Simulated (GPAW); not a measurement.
# Mg K edge of the forms of MgSe

Can the Mg K edge tell the forms of MgSe apart?

Each spectrum comes from a core-hole supercell calculation (GPAW, LDA, full core hole (charged cell), supercells with 7.3 to 7.3 Å between holes, Gaussian full width 0.9 eV up to 4 eV, rising linearly to 3.5 eV at 25 eV). Logs are left out.

## (1) The absorbers

| crystal | absorber's surroundings | own zero (eV) | rising edge (eV) | first and strongest maxima up to 24 eV above its own zero, eV (height) |
| --- | --- | --- | --- | --- |
| MgSe (F-43m) | 4 Se at 2.57 Å (tetrahedral, site symmetry -43m) | 1295.6 | 1297.0 | 2.4 eV (2.28), 4.4 eV (2.67), 7.7 eV (1.03) and 11.4 eV (1.08) |
| MgSe (P6_3mc) | 4 Se at 2.57 Å (tetrahedral, site symmetry 3m) | 1295.6 | 1297.0 | 2.3 eV (2.48), 4.5 eV (2.01), 11.0 eV (1.02) and 15.8 eV (0.82) |

Volume per atom: 26.17 Å³ (F-43m) and 26.30 Å³ (P6_3mc).

The rising edge is the photon energy at which the scaled intensity first reaches 0.6 (total-energy differences plus the lowest empty eigenvalue of the charged cell, less 12.9 eV, the free-atom term for the hole's spin); it carries a common error. In the free atom LDA prices this hole about 6 eV below PBE, which is itself good to a few eV.

## (2) The spectra

Energy from 1295.6 eV, the lowest zero; each curve has a mean of 1 over its first 20 eV:

```csv
E (eV),MgSe F-43m,MgSe P6_3mc
-2.00,0.00,0.00
-1.25,0.00,0.00
-0.50,0.00,0.00
0.25,0.01,0.01
1.00,0.27,0.17
1.75,1.30,1.43
2.50,2.26,2.41
3.25,1.46,1.68
4.00,2.28,1.87
4.75,2.28,1.94
5.50,1.01,1.21
6.25,0.81,1.03
7.00,0.95,1.01
7.75,1.03,0.95
8.50,0.85,0.89
9.25,0.73,0.83
10.00,0.88,0.90
10.75,1.03,1.01
11.50,1.08,0.98
12.25,0.98,0.85
13.00,0.78,0.74
13.75,0.65,0.72
14.50,0.63,0.75
15.25,0.70,0.80
16.00,0.80,0.82
16.75,0.86,0.79
17.50,0.85,0.76
18.25,0.80,0.73
19.00,0.74,0.70
19.75,0.68,0.68
20.50,0.63,0.68
21.25,0.61,0.67
22.00,0.62,0.65
22.75,0.62,0.62
23.50,0.61,0.59
24.25,0.59,0.57
25.00,0.56,0.56
25.75,0.54,0.57
26.50,0.56,0.59
27.25,0.59,0.61
28.00,0.62,0.63
28.75,0.65,0.63
29.50,0.67,0.63
30.25,0.68,0.63
31.00,0.67,0.63
31.75,0.63,0.64
```

## (3) Reading

After the best relative shift (up to 4 eV allowed) the shapes differ by 14 % r.m.s. (of the curve's own r.m.s. level). Between 0 and 20 eV on the axis shown, they part most near 4.4 eV, where MgSe (F-43m) is higher by 0.7. The rising edges coincide within 0.3 eV. The computed edges of the forms differ. How much of a difference is left by the finite cells wasn't tested for these crystals. A K edge sees empty p states on the absorber.

 Lifetime broadening is put in by hand, and intensities beyond about 20 eV depend on it. Meshes are coarse enough for small ripples in MgSe (F-43m) and MgSe (P6_3mc). The structures are entries of the Materials Project (computed), used as given.

Measured cost of this study's runs, whether or not they are used above (GPAW, LDA, MgSe, cutoff 430 eV), all on 4 MPI ranks of Arm Neoverse V2, shared host:

| run | atoms | k-mesh | spectrum's k-mesh | empty bands | core hole | wall time |
| --- | --- | --- | --- | --- | --- | --- |
| SCF | 4 | 7×7×4 | – | – | – | 24 s |
| SCF | 12 | 3×3×3 | – | – | – | 44 s |
| core-level spectrum | 12 | 3×3×3 | 4×4×4 | 190 | FCH | 8 min |
| SCF | 2 | 7×7×7 | – | – | – | 3.5 s |
| SCF | 12 | 2×2×2 | – | – | – | 22 s |
| core-level spectrum | 12 | 2×2×2 | 3×2×3 | 189 | FCH | 2.6 min |

[Logs are printed without paths, hosts, clocks, repeated set-up lines and the standing remarks that a program may print on its own settings, such as how far it seeks lower states.]

[Hosts, paths, dates, database ids (printed as entryN), source tags and the programs' standing remarks are cut or masked in the printed files.]
